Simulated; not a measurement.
# Charge state +1 of O_i (4-fold void) in SnO2 (P4_2/mnm), part 2 of 2

One charge state (+1) of a self-interstitial in SnO2 (P4_2/mnm), run in a cell of 72 host atoms with 1 O put in.

Plane-wave PAW DFT, r2SCAN; relaxation and single points of a defect supercell at fixed charge in a uniform background.

So far. Step 2 (Relaxing the atoms, r2SCAN): Among the atoms that came to bonding distance: O15–O73 1.39 Å (from 1.90).

## Step 3: Levels and charges at this geometry

Level of this step: plane-wave PAW DFT, r2SCAN; single point of a charged defect supercell on the structure relaxed with r2SCAN; PAW set soft_1.

The relaxed structure is kept and the sampling changed to a 2×2×2 shifted mesh. This run also reports how far each state near the gap is spread, and the spin density at the nuclei.

The sampling is now a 2×2×2 shifted mesh.

Contents of qp1_M1.point/input.yaml:

```yaml
crystal:
  checkpoint: "../qp1_M1.relax.run"
  host: checkpoint
total_charge: 1
basis:
  ecutwfc: 500
  xc_grid: 2
hamiltonian:
  xc: r2scan
  pseudopotentials: { kind: paw, paw: { folder: soft_1 } }
kpoints:
  mp_grid: { grid: [2, 2, 2], shift: [0.5, 0.5, 0.5] }
magnetization:
  spin_polarized: true
  initial_magnetization: 1
  spin_locking: { lock_magnetization: hard }
scf:
  occupations: { method: fermi_dirac, width: 0.01 }
  max_iter: 80
output:
  forces: true
  eigenvalues: true
  charged_corrections:
    epsilon: [4.6, 4.6, 4.91]
    static_epsilon: [13.48, 13.48, 10.42]
    defect_position: [0.0, 0.25, 0.75]
  eigenstates: { localisation: true }
  populations: true
  efg: {}
checkpoint:
  read: "../qp1_M1.relax.run"
  write: "../qp1_M1.point.run"
  compress: false
  write_wavefunctions: false
  write_every: 100000
```

The run is started by

```bash
> dft run input.yaml --threads 4 --pin off --max-ram 15073MiB --backend cpu --events-out ev --progress --plain --runs-dir out
```

Numbers of over 12 decimals in the logs are rounded to 6 here.

The program printed:

```text
[...]
crystal.checkpoint: the structure is that of <dir>, a `relax` run, at its step 15: its result, under r2scan at a charge of 1 e; 73 atoms read, 0 with a starting moment; crystal.structure_sha256 for this input is
Sn: output.efg is read without spin–orbit coupling, which moves field gradients at and beside such atoms by some per cent and up to a factor of two; PAW files take it under magnetization.noncollinear and magnetization.spin_orbit
[...]
Crystal: 73 atoms, lattice volume = 869.415 Å³
Basis set: ecut = 500 eV, 22119 PW (Γ), exchange–correlation on 144×144×144 points (8 copies of the dense FFT grid, shifted against one another)
Bands: 388, of which v1, the nominal top of the filled ones, is band 315 counted from 1 (314 counted from 0)
Symmetry: 1 space group operations
[...]
k-points: 4 of 8 (time reversal used)
[...]
Stability of the state it starts from, as read at its close in the collinear treatment: not read, because the mixer in use, unlike msr1, does not test its closes by its own steps (another_mixer); its run was given moments
Starting moments: Σ|m| = 1 μB on 73 of 73 sites; this step starts from the density that it was given
[...]
SCF iter   7: F=-172803.331140 eV  HF=-172803.331140 eV  |F-HF|=1.74e-8  |Δ(HF+E_count)|=   4.14e-8  Δρ=1.75e-6 (↑1.52e-6 ↓1.75e-6)  dr2=4.60e-8  dr2_τ=7.12e-10  dr2_m=4.28e-10  M=1.000 μB ∫|m|=1.145 μB  ethr=1.59e-11  ⟨swp⟩=3.0  Hψ=8164  notcnv=0
SCF 1 converged in 7 iterations: F = -172803.331140 eV  dr2 = 4.60e-8
[...]
this state was not tested for a lower state beside it, because the mixer in use, unlike msr1, does not test its closes by its own steps (another_mixer; see scf.mixing.algorithm and scf.lower_state_search)
SCF converged after 7 iterations
Magnetization: 1.0000 μB (315.0000 up, 314.0000 down)
Absolute magnetization: 1.1463 μB (∫|ρ↑−ρ↓|, with the PAW one-centre terms)
[...]
Per-site moments (μB) at R_I (Å): [(-0.000301837, 0.848465), (-0.000283201, 0.846973), (0.000895401, 0.850088), [... 70 left out ...]
Free energy (F): -172803.331140 eV
[...]
Internal energy: -172803.331140 eV  (E = F + TS)
E sigma→0 (E₀):  -172803.331140 eV
Fermi energy:    9.335434 (↑ 10.391315, ↓ 9.335431) eV
[...]
--- Forces (eV/Å), atoms counted from 1 ---
  atom   1  Sn    -0.00353018     0.00129670    -0.00180375
  atom   2  Sn     0.00603924     0.00235021    -0.00117361
  [... 6 atoms left out ...]
  atom   9  O      0.00343465    -0.00467726    -0.00254611
  [... 3 atoms left out ...]
  atom  13  Sn     0.00018617    -0.00415968     0.00617106
  atom  14  Sn    -0.00127771    -0.00212524    -0.00314168
  atom  15  O     -0.00436624    -0.00712705    -0.00221701
  [... 1 atom left out ...]
  atom  17  O      0.00322553     0.00472995    -0.00364666
  [... 14 atoms left out ...]
  atom  32  Sn     0.00649440    -0.00627259     0.00975616
  [... 16 atoms left out ...]
  atom  49  Sn     0.00334381     0.00013432    -0.00350104
  [... 2 atoms left out ...]
  atom  52  O     -0.00297216     0.00245230    -0.00105475
  [... 1 atom left out ...]
  atom  54  O     -0.00847371     0.00226209     0.00432155
  [... 18 atoms left out ...]
  atom  73  O      0.00021113     0.00892368     0.01939120
  max |Σ_I F_I| component: 4.57e-4 eV/Å
--- PAW observables at the nuclei: V_zz in 10²¹ V/m², potentials from the cell's mean, atoms counted from 1 ---
  [... 16 lines on atoms farther from the defect left out ...]
  atom   9  O  V_zz =   -11.032059   η = 0.1392   by run symmetry: allowed
            electrostatic potential = -626.993028 V   contact ρ = 2155.545269 e/Å³   contact ρ_s (e/Å³): all electrons -0.004734, valence -0.003966
  [... 6 lines on atoms farther from the defect left out ...]
  atom  13  Sn V_zz =    +5.657049   η = 0.4371   by run symmetry: allowed
[...]
atom  14  Sn V_zz =    +5.270395   η = 0.9527   by run symmetry: allowed
[...]
atom  15  O  V_zz =   +23.382515   η = 0.7041   by run symmetry: allowed
[...]
atom  17  O  V_zz =    -7.619779   η = 0.2238   by run symmetry: allowed
[...]
atom  32  Sn V_zz =    +9.702739   η = 0.1720   by run symmetry: allowed
[...]
atom  49  Sn V_zz =    +5.521701   η = 0.5361   by run symmetry: allowed
[...]
atom  52  O  V_zz =   -10.741446   η = 0.1133   by run symmetry: allowed
[...]
atom  54  O  V_zz =   -10.519657   η = 0.2814   by run symmetry: allowed
[...]
atom  73  O  V_zz =   +23.227699   η = 0.9212   by run symmetry: allowed
[...]
F Makov-Payne    = n/a  (the rows are of the electrons' constant alone; dft place-levels tells what screens the charge)
[...]
--- Band table (eV; the first three rows and the last of 8) ---
[...]
[... further k-points left out ...]
--- Löwdin populations: 73 sites ---
  site symbol       q [e]    m [muB]
     0     Sn     12.1357    -0.0021
     1     Sn     12.1387    -0.0023
  [... 6 atoms left out ...]
     8      O      6.8534     0.0008
  [... 3 atoms left out ...]
    12     Sn     12.1096    -0.0129
    13     Sn     12.1386    -0.0027
    14      O      6.3394     0.1832
  [... 1 atom left out ...]
    16      O      6.8189     0.1135
  [... 14 atoms left out ...]
    31     Sn     12.1279    -0.0023
  [... 16 atoms left out ...]
    48     Sn     12.1409    -0.0013
  [... 2 atoms left out ...]
    51      O      6.8500    -0.0025
  [... 1 atom left out ...]
    53      O      6.8468     0.0152
  [... 18 atoms left out ...]
    72      O      6.1817     0.5469
  spilling = 0.004975 (of n_electrons = 629.000000)
```

Wall time 5.7 min (4 threads of Arm Neoverse V2, shared host); peak memory 8 GiB.

Under r2SCAN at a 2×2×2 shifted mesh the largest force component on this structure is 0.02 eV/Å.

From eigenstates.tsv, first k-point; energies on the run's zero. The participation number counts the atoms that a state is spread over, of 73; bands count from 0.

```csv
spin,band,energy (eV),occupation,participation,largest share on,share
down,308,8.466,1.00,30.0,O36,0.07
down,309,8.519,1.00,29.0,O65,0.09
down,310,8.542,1.00,30.2,O40,0.07
down,311,8.557,1.00,28.9,O21,0.07
down,312,8.824,1.00,33.1,O73,0.09
down,313,8.925,1.00,16.7,O73,0.13
down,314,9.716,0.00,3.5,O73,0.48
down,315,11.925,0.00,69.9,Sn49,0.02
down,316,13.353,0.00,49.5,Sn20,0.05
down,317,13.457,0.00,52.7,Sn68,0.04
down,318,13.649,0.00,68.0,Sn32,0.03
up,309,8.461,1.00,29.1,O41,0.08
up,310,8.498,1.00,30.3,O65,0.09
up,311,8.533,1.00,31.8,O29,0.07
up,312,8.591,1.00,36.6,O5,0.06
up,313,8.658,1.00,22.0,O73,0.12
up,314,8.866,1.00,43.7,O21,0.04
up,315,11.913,0.00,69.8,Sn49,0.02
up,316,13.339,0.00,49.9,Sn20,0.05
up,317,13.444,0.00,53.2,Sn68,0.04
up,318,13.631,0.00,67.2,Sn32,0.03
up,319,14.180,0.00,64.2,Sn31,0.02
```

Under r2SCAN at the first k-point of a 2×2×2 shifted mesh, the highest filled state is spin down, spread over 17 of 73 atoms, and the lowest empty one, 0.79 eV above it, is spin down, spread over 4 of 73 atoms.

Löwdin populations of the atoms near the centre, and their excess over far atoms of the same element, which can also hold differences between inequivalent host sites (the log counts sites from 0):

```csv
atom,distance from the centre (Å),electrons,excess
O73,1.07,6.182,-0.676
O54,1.94,6.847,-0.011
O52,1.96,6.850,-0.008
O17,2.05,6.819,-0.039
O15,2.21,6.339,-0.519
Sn49,2.50,12.141,0.010
Sn14,2.56,12.139,0.008
Sn13,2.67,12.110,-0.021
```

The largest moments in the atoms' spheres: O73 0.38, O15 0.13, O17 0.10, O5 0.09, O42 0.02, O23 0.02 μB.

Contact couplings A = (2/3) μ0 ge μB gN μN ρs / (2S h), for each element's most abundant magnetic isotope:

```csv
atom,isotope,distance from the centre (Å),contact spin density (e/Å³),A (MHz)
Sn13,119Sn,2.67,-0.681,169.1
O73,17O,1.07,0.567,-51.0
Sn7,119Sn,3.37,-0.175,43.4
Sn1,119Sn,4.63,-0.148,36.8
Sn14,119Sn,2.56,-0.122,30.3
Sn2,119Sn,3.41,-0.0978,24.3
O15,17O,2.21,0.259,-23.3
O17,17O,2.05,0.148,-13.3
Sn31,119Sn,5.37,-0.0529,13.1
O5,17O,3.06,0.115,-10.4
```

From the caveats of place-levels on the r2SCAN run of this state at a 2×2×2 shifted mesh, each cut to its opening words:

- charge +1 (1 μB): its displacements don't fall off away from the defect: farther atoms stand 0.032 Å off the host's places
- charge +1 (1 μB): flagged: stability check not made

## Step 4: Summary of results

| Property | Result |
| --- | --- |
| charge | +1 |
| total moment | 1.00 μB, locked in the input |
| energy gained in the first finished relaxation of this state as set up | 4.79 eV, from the start as set up |
| largest displacement from the places given at the start | 1.07 Å |
| neighbours of O73 | O 1.39, Sn 2.09, O 2.43, O 2.46, O 2.51, O 2.63, O 2.64 Å |
| highest filled state at the first k-point | spin down, spread over 17 of 73 atoms |
| lowest empty state at the first k-point | 0.79 eV above it, spin down, spread over 4 of 73 atoms |
| largest moment in an atom's sphere | 0.38 μB on O73 |
| largest contact hyperfine coupling | 169 MHz (119Sn, Sn13) |

At charge +1 the cell relaxes by 4.79 eV from its start (a figure that depends in part on that start) in its first finished relaxation; after the last one (r2SCAN) atoms stand up to 1.07 Å from the places given at the start; at the first k-point the highest filled state is spread over 17 of 73 atoms and the lowest empty one lies 0.79 eV above it. place-levels (r2SCAN) holds charge +1 at 1 μB, and puts (+1/0) at -0.08 eV above the valence top, with a gap of 1.80 eV. The energy fell by 4.788 eV from the randomly displaced start; against the sites as typed, O73 ends farthest off, by 1.07 Å, once the mean shift is taken out. O73 ends 1.07 Å from where it was put, so the defect's name tells the start alone. Against a neutral run at the same places, place-levels reads the difference in charge as narrow (0.93 Å where it is widest against the cell, wide from 1.65 Å); the carrier so read can be that of either run. Limits: r2SCAN makes the gap too small and tends to spread out bound carriers; spin–orbit coupling, which can matter with heavy atoms, is left out.

[Logs are printed without paths, hosts, clocks, repeated set-up lines and the standing remarks that a program may print on its own settings, such as how far it seeks lower states.]

[Hosts, paths, dates, database ids (printed as entryN), source tags and the programs' standing remarks are cut or masked in the printed files.]

[A defect's name tells the site on which it was built; relaxed atoms can leave that site.]

[For some hosts the program warned that the k-mesh of the response run may be too coarse for force constants and the static dielectric constant; such warnings are not shown here.]
